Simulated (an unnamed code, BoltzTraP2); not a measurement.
# Strain and the band edges of GaAs

Aim: how do the band edges of GaAs move and split under small strains?

Method: DFT LDA, scalar-relativistic, plane waves, PAW, in the unnamed code.

The experiments to compare with:

“Evidence of valence band perturbations in GaAsN/GaAs(001): A combined variable-angle spectroscopic ellipsometry and modulated photoreflectance investigation” (2008, arxiv:0805.2212) reports for GaAs, zincblende, by variable-angle spectroscopic ellipsometry, parametric critical-point fit (semi-insulating GaAs(001) reference substrate with native oxide, 300 K): band gap (direct gap E0 at Gamma from ellipsometry) 1.412 ± 0.01 eV.

### 1. The starting structure

The structure is cubic, space group F-43m (No. 216). The conventional cell has a = 5.654 Å, b = 5.654 Å, c = 5.654 Å, α = 90.00°, β = 90.00°, γ = 90.00°. Nearest to Ga lie 4 As at 2.45 Å. Nearest to As lie 4 Ga at 2.45 Å. Farther neighbours are not listed.

As a file:

```cif
data_structure
_symmetry_space_group_name_H-M 'F-43m'
_symmetry_Int_Tables_number 216
_cell_length_a 5.6537
_cell_length_b 5.6537
_cell_length_c 5.6537
_cell_angle_alpha 90.000
_cell_angle_beta 90.000
_cell_angle_gamma 90.000
_cell_volume 180.72
loop_
_atom_site_label
_atom_site_type_symbol
_atom_site_symmetry_multiplicity
_atom_site_Wyckoff_symbol
_atom_site_fract_x
_atom_site_fract_y
_atom_site_fract_z
_atom_site_occupancy
Ga1 Ga 4 a 0.00000 0.00000 0.00000 1
As1 As 4 c 0.25000 0.25000 0.25000 1
```

### 2. The cell as tabulated

The cell keeps its given size, so that the results do not carry the functional's error in volume. Symmetry or small forces leave the ions in place.

File input.yaml:

```yaml
crystal:
  lattice:
    - [0.0, 2.82685, 2.82685]
    - [2.82685, 0.0, 2.82685]
    - [2.82685, 2.82685, 0.0]
  atoms:
    - { symbol: Ga, position: [0.0, 0.0, 0.0] }
    - { symbol: As, position: [0.75, 0.75, 0.75] }
kpoints:
  mp_grid: { grid: [12, 12, 12] }
hamiltonian:
  xc: lda
scf:
  occupations: { method: gaussian, width: 0.01 }
output:
  forces: true
  stress: true
  eigenvalues: true
  populations: true
```

The run is started by

```sh
> dft run input.yaml --threads 4 --pin off --max-ram 9216MiB --backend cpu --events-out ev --progress --plain --runs-dir out
```

Numbers of over 12 decimals in the logs are rounded to 6 here.

Log:

```text
Engine: dft, x86_64-unknown-linux-gnu
Pseudopotentials: kind: paw
Pseudopotential: Ga, paw, valence charge 13, recommended cutoff 420 eV (normal), Ga.paw
Pseudopotential: As, paw, valence charge 15, recommended cutoff 420 eV (normal), As.paw
Functional definition: SPW92
  exchange = slater_x
  correlation = pw_c
Crystal: 2 atoms, lattice volume = 45.179 Å³
Basis set: ecut = 420 eV, 893 PW (Γ)
[...]
k-point 1: bands = [... 10 lower, -4.8321, 6.5788, 7.7549, 7.7549, 9.0736, 11.6924, 11.7259, 11.7259]
  k-point 2: bands = [... 10 lower, -4.5944, 5.0875, 7.4870, 7.4870, 9.3547, 12.1036, 12.1036, 12.4426]
  k-point 71: bands = [... 10 lower, -2.3662, 1.1830, 4.3144, 4.5048, 12.4038, 12.5063, 13.1695, 13.8248]
--- Löwdin populations: 2 sites ---
  site symbol       q [e]
     0     Ga     12.9685
     1     As     14.9915
  spilling = 0.001430 (of n_electrons = 28.000000)
[key lines of the parts left out:]
SCF converged after 6 iterations
Free energy (F): -8481.290361 eV
Fermi energy:    8.011633 eV
P = ⅓ Tr σ = -1.8766 GPa (-18.766 kbar)
```

Wall time 1.3 s (4 threads of Intel Xeon Platinum 8375C at 2.90GHz (Ice Lake), shared host); peak memory 0.46 GiB.

Numbers from this step:

```yaml
free_energy: -8481.2904 eV
pressure: -1.877 GPa
energy_per_atom: -4240.6452 eV
volume_per_atom: 22.59 Å³
vbm_k: 0, 0, 0
cbm_k: 0, 0, 0
gap_on_the_ground_state_mesh: 0.2848 eV
direct_gap_on_the_ground_state_mesh: 0.2848 eV
```

The run ends at a pressure of -1.88 GPa.

### 3. Curvature at the band edges

The curvature is taken from levels at small steps around each extremum, in 13 directions and at two step lengths.

input.yaml, the sections that differ from step 2:

```yaml
scf:
  occupations: { method: gaussian, width: 0.01 }
  n_extra_bands: 8
output:
  eigenvalues: true
  eigenstates:
    kpoints:
      - [0.0, 0.0, 0.0]
      - [0.0, 0.003599257, 0.003599257]
      - [0.003599257, 0.0, 0.003599257]
      - [0.003599257, 0.003599257, 0.0]
      - [0.002545059, 0.002545059, 0.005090118]
      - [-0.002545059, 0.002545059, 0.0]
      - [0.002545059, 0.005090118, 0.002545059]
      - [-0.002545059, 0.0, 0.002545059]
      [... 151 more points cut here ...]
checkpoint:
  read: start.run
  write: ck
  compress: false
  write_wavefunctions: false
  write_every: 100000
# crystal, kpoints, hamiltonian: as in step 2
```

Log:

```text
[...]
Crystal: 2 atoms, lattice volume = 45.179 Å³
Basis set: ecut = 420 eV, 893 PW (Γ)
Bands: 22, of which v1, the nominal top of the filled ones, is band 14 counted from 1 (13 counted from 0)
Symmetry: 24 space group operations
[...]
k-points: 72 of 1728 (time reversal used)
[...]
--- Band table (eV; the first three rows and the last of 72) ---
  k-point 0: bands = [... 10 lower, -4.9137, 7.8690, 7.8690, 7.8690, 8.1538, 11.5571, 11.5571, 11.5571, ... 4 higher]
  k-point 1: bands = [... 10 lower, -4.8321, 6.5788, 7.7549, 7.7549, 9.0736, 11.6924, 11.7259, 11.7259, ... 4 higher]
  k-point 2: bands = [... 10 lower, -4.5944, 5.0875, 7.4870, 7.4870, 9.3547, 12.1036, 12.1036, 12.4426, ... 4 higher]
  k-point 71: bands = [... 10 lower, -2.3662, 1.1830, 4.3144, 4.5048, 12.4038, 12.5063, 13.1695, 13.8248, ... 4 higher]
[key lines of the parts left out:]
SCF converged after 3 iterations
Free energy (F): -8481.290361 eV
Fermi energy:    8.011621 eV
```

It took 2.7 s on 4 threads; peak memory 0.46 GiB; 9.8 s of CPU time.

This step gave:

| Quantity | Value |
| --- | --- |
| gap | 0.2848 eV |
| least direct gap at the extrema | 0.2848 eV |

Principal masses from central differences at 0.008 and 0.03 1/Å; none where several bands meet, where no mass tensor could be fitted or where the gap at the point is too small for a parabola. Band extrema:

```csv
band,point,k1,k2,k3,valleys in the zone,degeneracy,E - E_VBM (eV),direct gap there (eV),m1 (m_e),m2 (m_e),m3 (m_e),DOS mass of one valley (m_e),conductivity mass (m_e),non-parabolicity (1/eV)
conduction,Γ,0,0,0,1,1,0.2848,0.2848,0.0175,0.0175,0.0175,0.0175,0.0175,3.2
conduction,L,0,0,-0.5,4,1,0.8478,1.991,0.0965,0.0965,1.72,0.252,0.141,0.48
valence,Γ,0,0,0,1,3,0,0.2848,-,-,-,-,-,-
```

The refined gap is 0.285 eV, within a few meV of the value on the ground-state mesh. The valence top is threefold here, which spin–orbit coupling would split.

### 4. Strained cell: uniform, +0.5 %

Uniform scaling of the cell gives the volume potentials and the stiffness against it.

The cell differs from the one that the last finished run ended in (a 3.998 → 4.018 Å, b 3.998 → 4.018 Å, c 3.998 → 4.018 Å).

File input.yaml:

```yaml
crystal:
  lattice:
    - [0.0, 2.84098425, 2.84098425]
    - [2.84098425, 0.0, 2.84098425]
    - [2.84098425, 2.84098425, 0.0]
  atoms:
    - { symbol: Ga, position: [0.0, 0.0, 0.0] }
    - { symbol: As, position: [0.75, 0.75, 0.75] }
kpoints:
  mp_grid: { grid: [8, 8, 8] }
hamiltonian:
  xc: lda
scf:
  occupations: { method: gaussian, width: 0.01 }
  n_extra_bands: 8
output:
  forces: true
  stress: true
  eigenvalues: true
  eigenstates:
    kpoints:
      - [0.0, 0.0, 0.0]
      - [0.0, 0.5, 0.0]
      - [0.5, 0.0, 0.0]
      - [0.0, 0.0, 0.5]
      - [0.5, 0.5, 0.5]
      - [0.0, 0.0, 0.0]
  write_potential: true
  volumetric_format: npy
```

Log:

```text
[...]
Crystal: 2 atoms, lattice volume = 45.860 Å³
Basis set: ecut = 420 eV, 893 PW (Γ)
Bands: 22, of which v1, the nominal top of the filled ones, is band 14 counted from 1 (13 counted from 0)
Symmetry: 24 space group operations
[...]
k-points: 29 of 512 (time reversal used)
[...]
k-point 0: bands = [... 10 lower, -5.0068, 7.6705, 7.6705, 7.6705, 7.8432, 11.3514, 11.3514, 11.3514, ... 4 higher]
  k-point 1: bands = [... 10 lower, -4.8289, 5.6215, 7.4387, 7.4387, 9.0411, 11.6924, 11.6924, 11.7473, ... 4 higher]
  k-point 2: bands = [... 10 lower, -4.3324, 3.4959, 7.0044, 7.0044, 8.9230, 12.2051, 12.2051, 13.4123, ... 4 higher]
  k-point 28: bands = [... 10 lower, -2.5272, 1.0447, 4.1844, 4.3741, 12.1335, 12.2966, 12.9194, 13.6163, ... 4 higher]
[key lines of the parts left out:]
SCF converged after 6 iterations
Free energy (F): -8481.274715 eV
Fermi energy:    7.757177 eV
P = ⅓ Tr σ = -2.8536 GPa (-28.536 kbar)
```

Run time: 0.93 s. Hardware: 4 threads; peak memory 0.41 GiB; 2.8 s of CPU time.

From the run's Fermi level; bands 1 to 14 are filled. Levels at the listed points:

```csv
k1,k2,k3,band 12 (eV),band 13 (eV),band 14 (eV),band 15 (eV),band 16 (eV),band 17 (eV)
0,0,0,-0.0867,-0.0867,-0.0867,0.086,3.594,3.594
0,0.5,0,-6.698,-1.208,-1.208,0.718,4.502,4.502
0.5,0,0,-6.698,-1.208,-1.208,0.718,4.502,4.502
0,0,0.5,-6.698,-1.208,-1.208,0.718,4.502,4.502
0.5,0.5,0.5,-6.698,-1.208,-1.208,0.718,4.502,4.502
0,0,0,-0.0867,-0.0867,-0.0867,0.086,3.594,3.594
```

The pressure is -2.85 GPa.

The run ends at a pressure of -2.85 GPa.

### 5. Strained cell: uniform, -0.5 %

The same strain reversed: the difference of the two runs gives the linear term.

The cell differs from the one that the last finished run ended in (a 4.018 → 3.978 Å, b 4.018 → 3.978 Å, c 4.018 → 3.978 Å).

Edit input.yaml of step 4 so:

```diff
@@ -2,5 +2,5 @@
   lattice:
-    - [0.0, 2.84098425, 2.84098425]
-    - [2.84098425, 0.0, 2.84098425]
-    - [2.84098425, 2.84098425, 0.0]
+    - [0.0, 2.81271575, 2.81271575]
+    - [2.81271575, 0.0, 2.81271575]
+    - [2.81271575, 2.81271575, 0.0]
   atoms:
```

Log:

```text
[...]
Crystal: 2 atoms, lattice volume = 44.505 Å³
Basis set: ecut = 420 eV, 893 PW (Γ)
Bands: 22, of which v1, the nominal top of the filled ones, is band 14 counted from 1 (13 counted from 0)
Symmetry: 24 space group operations
[...]
k-points: 29 of 512 (time reversal used)
[...]
k-point 0: bands = [... 10 lower, -4.8145, 8.0770, 8.0770, 8.0770, 8.4730, 11.7672, 11.7672, 11.7672, ... 4 higher]
  k-point 1: bands = [... 10 lower, -4.6284, 6.0486, 7.8340, 7.8340, 9.5877, 12.1218, 12.1218, 12.2131, ... 4 higher]
  k-point 2: bands = [... 10 lower, -4.1086, 3.8464, 7.3818, 7.3818, 9.4272, 12.6449, 12.6449, 13.9641, ... 4 higher]
  k-point 28: bands = [... 10 lower, -2.1959, 1.3252, 4.4503, 4.6407, 12.6819, 12.7222, 13.4247, 14.0384, ... 4 higher]
[key lines of the parts left out:]
SCF converged after 6 iterations
Free energy (F): -8481.290796 eV
Fermi energy:    8.275175 eV
P = ⅓ Tr σ = -0.8867 GPa (-8.867 kbar)
```

Wall time 0.9 s (4 threads); peak memory 0.41 GiB.

From the run's Fermi level; bands 1 to 14 are filled. Levels at the listed points:

```csv
k1,k2,k3,band 12 (eV),band 13 (eV),band 14 (eV),band 15 (eV),band 16 (eV),band 17 (eV)
0,0,0,-0.1981,-0.1981,-0.1981,0.1979,3.492,3.492
0,0.5,0,-6.971,-1.365,-1.365,0.6901,4.403,4.403
0.5,0,0,-6.971,-1.365,-1.365,0.6901,4.403,4.403
0,0,0.5,-6.971,-1.365,-1.365,0.6901,4.403,4.403
0.5,0.5,0.5,-6.971,-1.365,-1.365,0.6901,4.403,4.403
0,0,0,-0.1981,-0.1981,-0.1981,0.1979,3.492,3.492
```

The pressure is -0.89 GPa.

The run ends at a pressure of -0.89 GPa.

### 6. Strained cell: along z, +0.5 %

A stretch along z lowers the symmetry: it can split degenerate edges and shift valleys on the z axis against those on x and y.

The cell differs from the one that the last finished run ended in (a 3.978 → 4.008 Å, b 3.978 → 4.008 Å, c 3.978 → 3.998 Å).

Edit input.yaml of step 5 so:

```diff
@@ -2,5 +2,5 @@
   lattice:
-    - [0.0, 2.81271575, 2.81271575]
-    - [2.81271575, 0.0, 2.81271575]
-    - [2.81271575, 2.81271575, 0.0]
+    - [0.0, 2.82685, 2.84098425]
+    - [2.82685, 0.0, 2.84098425]
+    - [2.82685, 2.82685, 0.0]
   atoms:
```

Log:

```text
[...]
Crystal: 2 atoms, lattice volume = 45.405 Å³
Basis set: ecut = 420 eV, 893 PW (Γ)
Bands: 22, of which v1, the nominal top of the filled ones, is band 14 counted from 1 (13 counted from 0)
Symmetry: 8 space group operations
[...]
k-points: 59 of 512 (time reversal used)
[...]
k-point 0: bands = [... 10 lower, -4.9433, 7.7850, 7.8138, 7.8138, 8.0504, 11.4840, 11.4840, 11.4977, ... 4 higher]
  k-point 1: bands = [... 10 lower, -4.7628, 5.7626, 7.5572, 7.5803, 9.2207, 11.8307, 11.8333, 11.9044, ... 4 higher]
  k-point 2: bands = [... 10 lower, -4.2586, 3.6116, 7.1130, 7.1441, 9.0888, 12.3449, 12.3550, 13.5941, ... 4 higher]
  k-point 58: bands = [... 10 lower, -2.4863, 0.9338, 5.1593, 5.1593, 9.1828, 9.3940, 17.8053, 17.8053, ... 4 higher]
[key lines of the parts left out:]
SCF converged after 6 iterations
Free energy (F): -8481.281813 eV
Fermi energy:    7.932250 eV
P = ⅓ Tr σ = -2.2317 GPa (-22.317 kbar)
```

Wall time 1.5 s (4 threads); peak memory 0.46 GiB; 5.1 s of CPU time.

From the run's Fermi level; bands 1 to 14 are filled. Levels at the listed points:

```csv
k1,k2,k3,band 12 (eV),band 13 (eV),band 14 (eV),band 15 (eV),band 16 (eV),band 17 (eV)
0,0,0,-0.1472,-0.1185,-0.1185,0.1182,3.552,3.552
0,0.5,0,-6.792,-1.285,-1.244,0.7037,4.448,4.482
0.5,0,0,-6.792,-1.285,-1.244,0.7037,4.448,4.482
0,0,0.5,-6.792,-1.285,-1.244,0.7037,4.448,4.482
0.5,0.5,0.5,-6.792,-1.285,-1.244,0.7037,4.448,4.482
0,0,0,-0.1472,-0.1185,-0.1185,0.1182,3.552,3.552
```

The run ends at a pressure of -2.23 GPa.

### 7. Strained cell: along z, -0.5 %

The same strain reversed: the difference of the two runs gives the linear term.

The cell differs from the one that the last finished run ended in (a 4.008 → 3.988 Å, b 4.008 → 3.988 Å, γ 59.8 → 60.2°).

Edit input.yaml of step 6 so:

```diff
@@ -2,4 +2,4 @@
   lattice:
-    - [0.0, 2.82685, 2.84098425]
-    - [2.82685, 0.0, 2.84098425]
+    - [0.0, 2.82685, 2.81271575]
+    - [2.82685, 0.0, 2.81271575]
     - [2.82685, 2.82685, 0.0]
```

Log:

```text
[...]
Crystal: 2 atoms, lattice volume = 44.953 Å³
Basis set: ecut = 420 eV, 893 PW (Γ)
Bands: 22, of which v1, the nominal top of the filled ones, is band 14 counted from 1 (13 counted from 0)
Symmetry: 8 space group operations
[...]
k-points: 59 of 512 (time reversal used)
[...]
k-point 0: bands = [... 10 lower, -4.8792, 7.9302, 7.9302, 7.9588, 8.2604, 11.6180, 11.6317, 11.6317, ... 4 higher]
  k-point 1: bands = [... 10 lower, -4.6959, 5.9050, 7.6889, 7.7121, 9.4029, 11.9705, 11.9804, 12.0588, ... 4 higher]
  k-point 2: bands = [... 10 lower, -4.1840, 3.7284, 7.2387, 7.2700, 9.2568, 12.4915, 12.5016, 13.7781, ... 4 higher]
  k-point 58: bands = [... 10 lower, -2.3537, 1.0633, 5.2155, 5.2155, 9.2598, 9.4627, 18.0239, 18.0239, ... 4 higher]
[key lines of the parts left out:]
SCF converged after 6 iterations
Free energy (F): -8481.287192 eV
Fermi energy:    8.109588 eV
P = ⅓ Tr σ = -1.5764 GPa (-15.764 kbar)
```

Wall time 1.4 s (4 threads); peak memory 0.46 GiB.

From the run's Fermi level; bands 1 to 14 are filled. Levels at the listed points:

```csv
k1,k2,k3,band 12 (eV),band 13 (eV),band 14 (eV),band 15 (eV),band 16 (eV),band 17 (eV)
0,0,0,-0.1794,-0.1794,-0.1508,0.1508,3.508,3.522
0,0.5,0,-6.887,-1.342,-1.301,0.6898,4.41,4.445
0.5,0,0,-6.887,-1.342,-1.301,0.6898,4.41,4.445
0,0,0.5,-6.887,-1.342,-1.301,0.6898,4.41,4.445
0.5,0.5,0.5,-6.887,-1.342,-1.301,0.6898,4.41,4.445
0,0,0,-0.1794,-0.1794,-0.1508,0.1508,3.508,3.522
```

The run ends at a pressure of -1.58 GPa.

### 8. Strained cell: shear along [111], +0.5 %

A shear along [111] gives the trigonal potential and C44. The ions follow it, since the sublattices can shift against each other.

The cell differs from the one that the last finished run ended in (a 3.988 → 4.018 Å, b 3.988 → 4.018 Å, c 3.998 → 4.018 Å, α 59.9 → 59.3°, β 59.9 → 59.3°, γ 60.2 → 59.3°).

input.yaml, the sections that differ from step 7:

```yaml
crystal:
  lattice:
    - [0.0282685, 2.84098425, 2.84098425]
    - [2.84098425, 0.0282685, 2.84098425]
    - [2.84098425, 2.84098425, 0.0282685]
  atoms:
    - { symbol: Ga, position: [0.0, 0.0, 0.0] }
    - { symbol: As, position: [0.75, 0.75, 0.75] }
relax:
  adjacent_minimum: "off"
  f_tol: 0.002
  max_steps: 30
# kpoints, hamiltonian, scf, output: as in step 7
```

Log:

```text
[...]
k-point 64: bands = [... 10 lower, -3.2124, 1.1586, 6.8013, 6.8013, 8.8590, 12.5379, 12.5379, 15.5230, ... 4 higher]
--- Relaxed structure (4 steps of the walk, 4 accepted, 0 SCFs on fresh bases) ---
  F+E_penalty+E_count = -8481.28254757 eV   max|allowed force component| = 7.890e-5 eV/Å
  atoms:
    - { symbol: Ga, position: [-0.000618726, -0.000618726, -0.000618726] }
    - { symbol: As, position: [0.750619, 0.750619, 0.750619] }
[key lines of the parts left out:]
SCF converged after 2 iterations
Free energy (F): -8481.282548 eV
Fermi energy:    8.031825 eV
P = ⅓ Tr σ = -1.8965 GPa (-18.965 kbar)
```

It took 4.3 s on 4 threads; peak memory 0.48 GiB.

From the run's Fermi level; bands 1 to 14 are filled. Levels at the listed points:

```csv
k1,k2,k3,band 12 (eV),band 13 (eV),band 14 (eV),band 15 (eV),band 16 (eV),band 17 (eV)
0,0,0,-0.2375,-0.1217,-0.1217,0.1214,3.426,3.583
0,0.5,0,-6.842,-1.355,-1.298,0.6397,4.381,4.446
0.5,0,0,-6.842,-1.355,-1.298,0.6397,4.381,4.446
0,0,0.5,-6.842,-1.355,-1.298,0.6397,4.381,4.446
0.5,0.5,0.5,-6.873,-1.23,-1.23,0.8272,4.506,4.506
0,0,0,-0.2375,-0.1217,-0.1217,0.1214,3.426,3.583
```

The relaxation ends 0.3 meV an atom lower, with a largest force component of 7.9e-5 eV/Å.

[end of part 1 of 2]

[Launcher and loader lines and one remark on files are left out of these logs.]

[Logs are printed without paths, hosts, clocks, repeated set-up lines and the standing remarks that a program may print on its own settings, such as how far it seeks lower states.]

[Hosts, paths, dates, database ids (printed as entryN), source tags and the programs' standing remarks are cut or masked in the printed files.]
